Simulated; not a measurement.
## MgRh (Pm-3m): heat capacity C_V against temperature, fitted and tested on a withheld row

System: MgRh (Pm-3m), 1 Mg and 1 Rh in the cell. Cell as run: a = 3.083, b = 3.083, c = 3.083 Å, angles 90.0, 90.0, 90.0°, 2 atoms. From the study “MgRh (Pm-3m): phonons and vibrational spectra”.

Method: DFT PBEsol, scalar-relativistic, plane waves, PAW; PAW set soft_1. Settings shared by all rows: cutoff 420 eV, 16×16×16 k-mesh, 4×4×4 q-mesh, Methfessel-Paxton occupations, smearing width 0.2 eV, PAW set soft 1. The program's warnings: eigensolver not converged. The phonon runs are without spin polarisation, although the cell has an odd electron count. A phonon run warned that its eigensolver left some bands unconverged in a pass. These are harmonic frequencies at zero temperature: anharmonic shifts, linewidths and thermal expansion are left out.

Harmonic thermodynamic functions per atom, from the density of states. Interpolated from a 4×4×4 q mesh.

Results; the value marked ? is withheld:

| temperature (K) | heat capacity C_V (J/mol-atom/K) |
| --- | --- |
| 0 | 0.00 |
| 50 | 6.04 |
| 100 | 13.40 |
| 200 | 20.45 |
| 300 | 22.73 |
| 400 | 23.65 |
| 500 | 24.10 |
| 600 | 24.35 |
| 700 | ? |
| 800 | 24.61 |
| 900 | 24.68 |
| 1000 | 24.73 |

Choose a law, fit it, and give the withheld heat capacity C_V (temperature = 700 K).

**Law.** At high temperature the harmonic heat capacity approaches 3R as C_V = 3R (1 − Θ²/20T² + b/T⁴), a parabola in 1/T², with Θ the second-moment Debye temperature. Only rows above 0.85 × 3R are used. In symbols, C_V = c0 + c1 w + c2 w², w = 10⁴/T², with heat capacity C_V in J/mol-atom/K.

**Fit.** Least squares on 7 rows gives c0 = 24.9461, c1 = -21.8249 and c2 = 16.9453.

| temperature (K) | w | computed | fit | computed − fit |
| --- | --- | --- | --- | --- |
| 300 | 0.11111 | 22.73 | 22.730 | 0.000 |
| 400 | 0.0625 | 23.65 | 23.648 | 0.002 |
| 500 | 0.04 | 24.10 | 24.100 | 0.000 |
| 600 | 0.027778 | 24.35 | 24.353 | -0.003 |
| 800 | 0.015625 | 24.61 | 24.609 | 0.001 |
| 900 | 0.012346 | 24.68 | 24.679 | 0.001 |
| 1000 | 0.01 | 24.73 | 24.730 | 0.000 |

The intercept, 24.95, stands against 3R = 24.94 J/(mol K). From the linear term, Θ = √(−20 × 10⁴ c1 / c0) = 418 K.

**Prediction.** At temperature = 700 K, w = 0.020408, so the law predicts 24.508 J/mol-atom/K. The computed value is 24.50 J/mol-atom/K, 0.008 below the prediction (under 0.1 % of it). The row lies between fitted rows, so this is an interpolation. The miss is 5.6 times the rms residual of the fit, 0.001.

Run time: 8.5 min on 4 threads of Arm Neoverse V1, shared host (DFPT phonons, PBEsol, MgRh, 2 atoms, k-mesh 16×16×16, cutoff 420 eV, q-mesh 4×4×4).

[Hosts, paths, dates, database ids (printed as entryN), source tags and the programs' standing remarks are cut or masked in the printed files.]
